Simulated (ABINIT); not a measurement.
## TlBr (Pm-3m): Bethe-Salpeter spectra with ABINIT

Aim: the absorption spectrum of TlBr (Pm-3m) with electron-hole interaction, and what each part of the kernel does.

Calculated with ABINIT 10.8.3; PBE and many-body steps on it, plane waves.

## (1) The structure

Symmetry: Pm-3m, No. 221, cubic system. The conventional cell has a = 3.980 Å, b = 3.980 Å, c = 3.980 Å, α = 90.00°, β = 90.00°, γ = 90.00°. Nearest to Tl lie 8 Br at 3.45 Å. Br has 8 Tl at 3.45 Å nearest. Farther neighbours and most contacts between anions are not listed.

The cell and positions come from the Crystallography Open Database and are kept as given unless a step says otherwise. Spin-orbit coupling is left out unless a step names it.

## (2) Empty states on the mesh, 4×4×4 mesh, 197 bands

This step: ABINIT 10.8.3; DFT, PBE, plane waves, norm-conserving pseudopotentials.

The sums over transitions need many empty states on a uniform mesh; this step solves for them.

The input, run.abi:

```
acell 3*1.0 Angstrom
rprim 
  3.980000000000 0.000000000000 0.000000000000
  0.000000000000 3.980000000000 0.000000000000
  0.000000000000 0.000000000000 3.980000000000
ntypat 2
znucl 81 35
natom 2
typat 1 2
xred 
  0.000000000000 0.000000000000 0.000000000000
  0.500000000000 0.500000000000 0.500000000000
pp_dirpath "pseudos"
pseudos "Tl.upf, Br.upf"
ecut 34
ngkpt 4 4 4
nshiftk 1
shiftk 0 0 0
kptopt 1
chksymbreak 0
irdden 1
istwfk *1
nband 197
prtvol 0
optdriver 6
gwr_task "HDIAGO"
paral_kgb 0
occopt 1
indata_prefix "in"
outdata_prefix "out"
tmpdata_prefix "tmp"
```

Launch:

```console
$ OMP_NUM_THREADS=1 mpirun -n 8 abinit run.abi > log
```

Output:

```text
.Version 10.8.3 of ABINIT. v10.8.2 released Aug 2026.

 Symmetries : space group Pm -3 m (#221); Bravais cP (primitive cubic)
[... echo of the input left out ...]
== DATASET  1 ==================================================================
-   mpi_nproc: 8, omp_nthreads: 1 (-1 if OMP is not activated)

--- !DatasetInfo
iteration_state: {dtset: 1, }
dimensions: {natom: 2, nkpt: 10, mband: 197, nsppol: 1, nspinor: 1, nspden: 1, mpw: 4068, }
cutoff_energies: {ecut:  34.0, pawecutdg:  -1.0, }
[...]
Direct band gap semiconductor
 Fundamental gap:     1.862 (eV)
   VBM:     3.826 (eV) at k: [ 5.0000E-01,  0.0000E+00,  0.0000E+00]
   CBM:     5.688 (eV) at k: [ 5.0000E-01,  0.0000E+00,  0.0000E+00]
 Direct gap:         1.862 (eV) at k: [ 5.0000E-01,  0.0000E+00,  0.0000E+00]

== END DATASET(S) ==============================================================
================================================================================

 -outvars: echo values of variables after computation  --------
           etotal      0.0000000000E+00
            nband         197
             nkpt          10
          spgroup         221
 [... the other variables as echoed above ...]

 Calculation completed.
```

It took 99 s on 8 MPI ranks of Arm Neoverse V2, shared host; peak memory 7.4 GiB.

Numbers from this step:

```
gap                                                           : 1.862 eV
k of the valence top                                          : 0.5, 0, 0
k of the conduction bottom                                    : 0.5, 0, 0
least direct gap                                              : 1.862 eV
k points computed                                             : 10
lowest point of the top converged band, above the valence top : 104.2813 eV
```

On this mesh the gap is 1.862 eV.

The density comes from a self-consistent run that is not shown.

## (3) Screening, 4×4×4 mesh, 189 bands, screening to 179.6 eV

The RPA dielectric matrix is built and inverted for each q.

This step: RPA screening on PBE, plane waves, norm-conserving pseudopotentials.

run.abi: that of step 2 with these lines changed.

```diff
@@ -20,10 +20,11 @@
 chksymbreak 0
-irdden 1
 istwfk *1
-nband 197
-prtvol 0
-optdriver 6
-gwr_task "HDIAGO"
-paral_kgb 0
 occopt 1
+irdwfk 1
+optdriver 3
+nband 189
+ecuteps 6.6
+inclvkb 2
+awtr 1
+symchi 1
 indata_prefix "in"
```

Output:

```text
.Version 10.8.3 of ABINIT. v10.8.2 released Aug 2026.

 Symmetries : space group Pm -3 m (#221); Bravais cP (primitive cubic)
[... echo of the input left out ...]
== DATASET  1 ==================================================================
-   mpi_nproc: 8, omp_nthreads: 1 (-1 if OMP is not activated)

--- !DatasetInfo
iteration_state: {dtset: 1, }
dimensions: {natom: 2, nkpt: 10, mband: 189, nsppol: 1, nspinor: 1, nspden: 1, mpw: 4068, }
cutoff_energies: {ecut:  34.0, pawecutdg:  -1.0, }
[...]
--------------------------------------------------------------------------------
[... chi0 elements left out ...]
 For q-point:  0.000010 0.000020 0.000030
  dielectric constant =   6.5233
  dielectric constant without local fields =   7.5478

  Average fulfillment of the sum rule on Im[epsilon] for q-point    1 :     78.77  [%]
[... wings left out ...]
  q-point number  2        q = ( 0.250000, 0.000000, 0.000000) [r.l.u.]
--------------------------------------------------------------------------------
[... chi0 elements left out ...]
  Average fulfillment of the sum rule on Im[epsilon] for q-point    2 :     90.48  [%]

 [... 8 further q-points ...]
```

Run time: 86 s. Hardware: 8 MPI ranks; peak memory 2.4 GiB; 11 min of CPU time.

This step gave:

* ε∞ with local fields, on this mesh, along the program's q direction: 6.523
* the same without local fields: 7.548
* plasma frequency: 28.83 eV
* plane waves in the screening matrix: 341

Local fields lower ε∞ by 14 %. On a Γ-centred mesh this coarse the value itself is usually too large, while a short band sum pulls it down.

## (4) Self-energy, 4×4×4 mesh, 189 bands, screening to 179.6 eV

The self-energy is evaluated for the states that the input lists, and the levels follow from it, in one-shot runs by the linearised quasiparticle equation.

This step: G0W0 on PBE, plane waves, norm-conserving pseudopotentials.

run.abi: that of step 3 with these lines changed.

```diff
@@ -23,8 +23,17 @@
 irdwfk 1
-optdriver 3
+optdriver 4
 nband 189
+gwcalctyp 0
+ecutsigx 34
+symsigma 1
+nkptgw 2
+kptgw 
+  0.5000000000 0.0000000000 0.0000000000
+  0.0000000000 0.0000000000 0.0000000000
+bdgw 
+  17 22
+  17 21
 ecuteps 6.6
-inclvkb 2
-awtr 1
-symchi 1
+irdscr 1
+ppmodel 1
 indata_prefix "in"
```

Output:

```text
.Version 10.8.3 of ABINIT. v10.8.2 released Aug 2026.

 Symmetries : space group Pm -3 m (#221); Bravais cP (primitive cubic)
[... echo of the input left out ...]
== DATASET  1 ==================================================================
-   mpi_nproc: 8, omp_nthreads: 1 (-1 if OMP is not activated)

--- !DatasetInfo
iteration_state: {dtset: 1, }
dimensions: {natom: 2, nkpt: 10, mband: 189, nsppol: 1, nspinor: 1, nspden: 1, mpw: 4068, }
cutoff_energies: {ecut:  34.0, pawecutdg:  -1.0, }
[...]
Band     E0 <VxcDFT>   SigX SigC(E0)      Z dSigC/dE  Sig(E)    E-E0       E
[...]
20  10.846  -8.544  -4.214  -4.079   0.826  -0.210  -8.336   0.208  11.054
       21  10.846  -8.544  -4.214  -4.079   0.826  -0.210  -8.336   0.208  11.054

== END DATASET(S) ==============================================================
================================================================================

 -outvars: echo values of variables after computation  --------
           etotal      0.0000000000E+00
            nband         189
             nkpt          10
          spgroup         221
 [... the other variables as echoed above ...]

 Calculation completed.
```

The job ended after 21 s (8 MPI ranks; peak memory 2.2 GiB).

Numbers from this step:

| Property | Result |
| --- | --- |
| G0W0 gap on the points computed | 3.472 eV |
| starting gap on the mesh | 1.862 eV |
| k of the valence top | 0.5, 0, 0 |
| k of the conduction bottom | 0.5, 0, 0 |
| least direct G0W0 gap on the computed points | 3.472 eV |

The gap on the mesh goes from 1.86 eV to 3.47 eV, a correction of +1.61 eV.

The gap opens by 1.610 eV; the next steps shift the empty bands rigidly by 1.610 eV.

## (5) Excitons

Light makes an electron and a hole together. The Bethe-Salpeter equation adds their screened attraction and their exchange, in a window of bands around the gap.

This step: Bethe-Salpeter equation on PBE with a scissors shift, plane waves, norm-conserving pseudopotentials.

run.abi: that of step 4 with these lines changed.

```diff
@@ -23,17 +23,17 @@
 irdwfk 1
-optdriver 4
-nband 189
-gwcalctyp 0
-ecutsigx 34
-symsigma 1
-nkptgw 2
-kptgw 
-  0.5000000000 0.0000000000 0.0000000000
-  0.0000000000 0.0000000000 0.0000000000
-bdgw 
-  17 22
-  17 21
-ecuteps 6.6
+optdriver 99
+bs_calctype 1
+mbpt_sciss 1.610 eV
+bs_loband 16
+nband 22
+bs_exchange_term 1
+bs_coulomb_term 11
+bs_coupling 0
+bs_algorithm 1
+bs_freq_mesh 0 9 0.05 eV
+zcut 0.15 eV
+ecuteps 4
+ecutwfn 17
+inclvkb 2
 irdscr 1
-ppmodel 1
 indata_prefix "in"
```

Output:

```text
.Version 10.8.3 of ABINIT. v10.8.2 released Aug 2026.

 Symmetries : space group Pm -3 m (#221); Bravais cP (primitive cubic)
[... echo of the input left out ...]
== DATASET  1 ==================================================================
-   mpi_nproc: 8, omp_nthreads: 1 (-1 if OMP is not activated)

--- !DatasetInfo
iteration_state: {dtset: 1, }
dimensions: {natom: 2, nkpt: 10, mband: 22, nsppol: 1, nspinor: 1, nspden: 1, mpw: 1452, }
cutoff_energies: {ecut:  17.0, pawecutdg:  -1.0, }
electrons: {nelect:   3.80000000E+01, charge:   0.00000000E+00, occopt:   1.00000000E+00, tsmear:   1.00000000E-02, }

 Exciton: Calculation of dielectric properties by solving the Bethe-Salpeter equation
 in frequency domain and reciprocal space on a transitions basis set.
 Based on a program developed by L. Reining, V. Olevano, F. Sottile,
 S. Albrecht, and G. Onida. Incorporated in ABINIT by M. Giantomassi.

.Using double precision arithmetic ; gwpc =  8

[... cell and pseudopotentials left out ...]
--------------------------------------------------------------------------------

 ==== K-mesh for the wavefunctions ====
 Number of points in the irreducible wedge :    10
[... list of points left out ...]
 Together with 48 symmetry operations and time-reversal symmetry
 yields    64 points in the full Brillouin Zone.

 ==== Q-mesh for the screening function ====
 Number of points in the irreducible wedge :    10
[... list of points left out ...]
 Together with 48 symmetry operations and time-reversal symmetry
 yields    64 points in the full Brillouin Zone.

 vcoul_init : cutoff-mode = AUXILIARY_FUNCTION
 q-points for optical limit:   1
     1)      0.000010    0.000020    0.000030
 setmesh: FFT mesh size selected  =    24x   24x   24
          total number of points  =        13824

 ==== Fundamental parameters for the solution of the Bethe-Salpeter equation: ====
 Algorithm: Direct diagonalization.
 Dimension of the v, W matrices,  npweps  = 171
 Cutoff for the wavefunctions,    npwwfn  = 1365
 Number of k-points in the IBZ,   nkibz   = 10
 Highest empty band included,     nband   = 22
 === Spin UP ===
 Number of resonant transitions          768
 Lowest occupied state                   16
 Highest occupied state                  19
 Lowest unoccupied state                 20
 Highest unoccupied state                22
 Minimum frequency [eV]           Emin    =   0.00
 Maximum frequency [eV]           Emax    =   9.00
 Frequency step [eV]              dE      =   0.05
 Lorentzian broadening [eV]       eta     =   0.15
 RPA L0 with KS energies and KS wavefunctions
 Scissors operator energy [eV] =          1.61
 Local fields effects (v term) included
 Excitonic effects (W term) included
 Full W_GG' included
 W is read from an external SCR file
 Resonant-only calculation (Hermitian case)

 Calculating epsilon_Macro(q-->0,w), along the following directions:
 q = (  1.197022  0.000000  0.000000) [r.l.u.]
 q = (  0.000000  1.197022  0.000000) [r.l.u.]
 q = (  0.000000  0.000000  1.197022) [r.l.u.]
 q = (  1.197022  0.000000  0.000000) [r.l.u.]
 q = (  0.000000  1.197022  0.000000) [r.l.u.]
 q = (  0.000000  0.000000  1.197022) [r.l.u.]
 Number of electrons calculated from density =   37.6983; Expected =   38.0000
 average of density, n =  0.088609
 r_s =    1.3915
 omega_plasma =   28.7140 [eV]

. Writing resonant excitonic Hamiltonian on file out_BSR; file size=   0.00 [Gb].
 Direct diagonalization of the resonant excitonic Hamiltonian, Matrix size= 768
. Using LAPACK sequential version.
 Excitonic eigenvalues in eV up to n=   32
   3.10168   3.10173   3.10180   3.87716   3.87727   3.87731   3.90370   3.90377
   3.90380   5.15654   5.15708   5.15820   5.22458   5.23646   5.23660   5.23718
   5.23833   5.23845   5.23859   5.24530   5.24574   5.28969   5.28984   5.29010
   5.29091   5.29356   5.29387   5.30315   5.30380   5.30419   5.36199   5.36372

 First excitonic eigenvalue=    3.10 [eV]
 Last  excitonic eigenvalue=   13.15 [eV]

 GW  direct gap       3.47  0.00 [eV]
 EXC direct gap       3.10  0.00 [eV]
 EXC binding energy   0.37  0.00 [eV]

 Excitonic eigenvalues up to the GW energy gap [eV]
  1 (  3.10  0.00)
  2 (  3.10  0.00)
  3 (  3.10  0.00)

 Macroscopic dielectric function:
 omega [eV] <KS_RPA_nlf>  <GW_RPA_nlf>  <BSE>
   0.0000   6.5861   0.0000   4.9628   0.0000   5.4868   0.0000
   0.0500   6.5874   0.0075   4.9631   0.0020   5.4872   0.0029
   0.1000   6.5911   0.0151   4.9641   0.0039   5.4887   0.0059
   0.1500   6.5972   0.0227   4.9657   0.0059   5.4911   0.0088
   0.2000   6.6059   0.0304   4.9680   0.0079   5.4946   0.0118
   0.2500   6.6172   0.0383   4.9709   0.0099   5.4990   0.0148
   0.3000   6.6311   0.0465   4.9745   0.0119   5.5044   0.0178
   0.3500   6.6477   0.0549   4.9788   0.0139   5.5108   0.0209
   0.4000   6.6671   0.0636   4.9838   0.0159   5.5182   0.0240
   0.4500   6.6893   0.0726   4.9894   0.0180   5.5267   0.0271

 Writing KS-RPA macroscopic dielectric function without local fields to file: out_RPA_NLF_MDF
 Writing GW-RPA macroscopic dielectric function without local fields to file: out_GW_NLF_MDF
 Writing EXC Macroscopic dielectric function to file: out_EXC_MDF

== END DATASET(S) ==============================================================
================================================================================

 -outvars: echo values of variables after computation  --------
           etotal      0.0000000000E+00
            nband          22
             nkpt          10
          spgroup         221
 [... the other variables as echoed above ...]

 Calculation completed.
```

Run time: 12 s. Hardware: 8 MPI ranks; peak memory 0.73 GiB; 97 s of CPU time.

This step gave:

```
direct gap of the transition levels                            : 3.472 eV
transitions in the window                                      : 768
first strong exciton (over a fiftieth of the strongest listed) : 3.102 eV
lowest state                                                   : 3.102 eV
binding of the lowest state below the direct gap               : 0.3703 eV
Coulomb term of one mesh cell                                  : 0.3938 eV
```

The binding is 0.94 times the screened Coulomb term of one mesh cell (0.39 eV), so it is not shown settled.

The lowest state lies at 3.102 eV, 0.370 eV under the direct gap.

Lines within 3 meV are set at the lowest of them, and the highest group, which the list may cut short, is left out. Lines of the exciton spectrum (strongest = 100):

| position (eV) | lines merged | oscillator strength, relative |
| --- | --- | --- |
| 3.102 | 3 | 34 |
| 3.877 | 3 | 45 |
| 3.904 | 3 | 0.0 |
| 5.157 | 3 | 100 |
| 5.225 | 1 | 0.0 |

The ε₂ has structure finer than the step of the table below, so its rows give means over 0.2 eV, whole bins alone (the curve runs from 0 to 9 eV). Peaks (eV: height): BSE 3.10: 6.61, 3.90: 8.62, 5.15: 20.5, 6.10: 16.3; no electron-hole interaction 3.45: 5.28, 4.25: 6.53, 5.65: 14.7, 6.50: 18.7, 7.85: 6.12; Kohn-Sham, no shift 1.85: 5.33, 2.65: 6.62, 4.05: 14.6, 4.90: 18.8, 6.25: 6.18.

Mean over the three Cartesian directions of q; broadening 0.15 eV; transition window only. Limits: finite bands, cutoff and mesh; no spin-orbit coupling; coarse k mesh; exciton not shown settled in the k mesh. The ε₂ by photon energy; means over each step:

| photon energy (eV) | BSE | no electron-hole interaction | Kohn-Sham, no shift |
| --- | --- | --- | --- |
| 0.2 | 0.0118 | 0.00790 | 0.0306 |
| 0.4 | 0.0240 | 0.0159 | 0.0639 |
| 0.6 | 0.0369 | 0.0243 | 0.104 |
| 0.8 | 0.0511 | 0.0333 | 0.156 |
| 1.0 | 0.0670 | 0.0432 | 0.233 |
| 1.2 | 0.0856 | 0.0543 | 0.366 |
| 1.4 | 0.108 | 0.0671 | 0.656 |
| 1.6 | 0.136 | 0.0822 | 1.56 |
| 1.8 | 0.174 | 0.101 | 4.32 |
| 2.0 | 0.227 | 0.124 | 3.34 |
| 2.2 | 0.308 | 0.156 | 1.68 |
| 2.4 | 0.448 | 0.201 | 2.24 |
| 2.6 | 0.743 | 0.271 | 5.39 |
| 2.8 | 1.60 | 0.396 | 4.10 |
| 3.0 | 4.62 | 0.669 | 1.71 |
| 3.2 | 4.87 | 1.51 | 1.28 |
| 3.4 | 2.33 | 4.22 | 1.48 |
| 3.6 | 2.82 | 3.52 | 2.41 |
| 3.8 | 6.85 | 1.72 | 5.84 |
| 4.0 | 5.73 | 2.18 | 13.3 |
| 4.2 | 2.35 | 5.26 | 10.5 |
| 4.4 | 1.75 | 4.32 | 7.76 |
| 4.6 | 2.12 | 1.78 | 9.85 |
| 4.8 | 3.84 | 1.30 | 15.0 |
| 5.0 | 10.7 | 1.48 | 16.6 |
| 5.2 | 18.5 | 2.35 | 9.04 |
| 5.4 | 10.8 | 5.55 | 5.48 |
| 5.6 | 7.15 | 13.1 | 4.89 |
| 5.8 | 9.03 | 10.8 | 4.98 |
| 6.0 | 14.3 | 7.71 | 3.97 |
| 6.2 | 13.2 | 9.78 | 5.43 |
| 6.4 | 6.86 | 14.6 | 4.74 |
| 6.6 | 4.02 | 16.8 | 4.30 |
| 6.8 | 4.10 | 9.41 | 4.82 |
| 7.0 | 4.61 | 5.52 | 3.52 |
| 7.2 | 3.40 | 4.92 | 3.57 |
| 7.4 | 4.05 | 5.01 | 4.78 |
| 7.6 | 4.11 | 3.99 | 3.74 |
| 7.8 | 3.27 | 5.34 | 1.82 |
| 8.0 | 3.47 | 4.85 | 1.62 |
| 8.2 | 2.99 | 4.27 | 1.84 |
| 8.4 | 2.75 | 4.84 | 1.92 |
| 8.6 | 3.05 | 3.58 | 1.44 |
| 8.8 | 2.71 | 3.54 | 0.808 |

(Part 1 of 3 ends here.)

[Paths, hosts, dates, memory and timing lines, banners, echoed tables and standing remarks are left out of the program output.]

[Logs are printed without paths, hosts, clocks, repeated set-up lines and the standing remarks that a program may print on its own settings, such as how far it seeks lower states.]

[Runs of the session that timed out or met a known fault of the program may be left out.]

[Hosts, paths, dates, database ids (printed as entryN), source tags and the programs' standing remarks are cut or masked in the printed files.]

[G0W0 gaps are taken among the corrected bands and points alone; a level outside them can change the order at an edge.]

[Where the unnamed code stands beside ABINIT at settings called matched, ABINIT's density can come from a denser mesh and the files from another edition; pairs whose starting gaps differed by over 0.03 eV were left out, so agreement reads better than it is.]
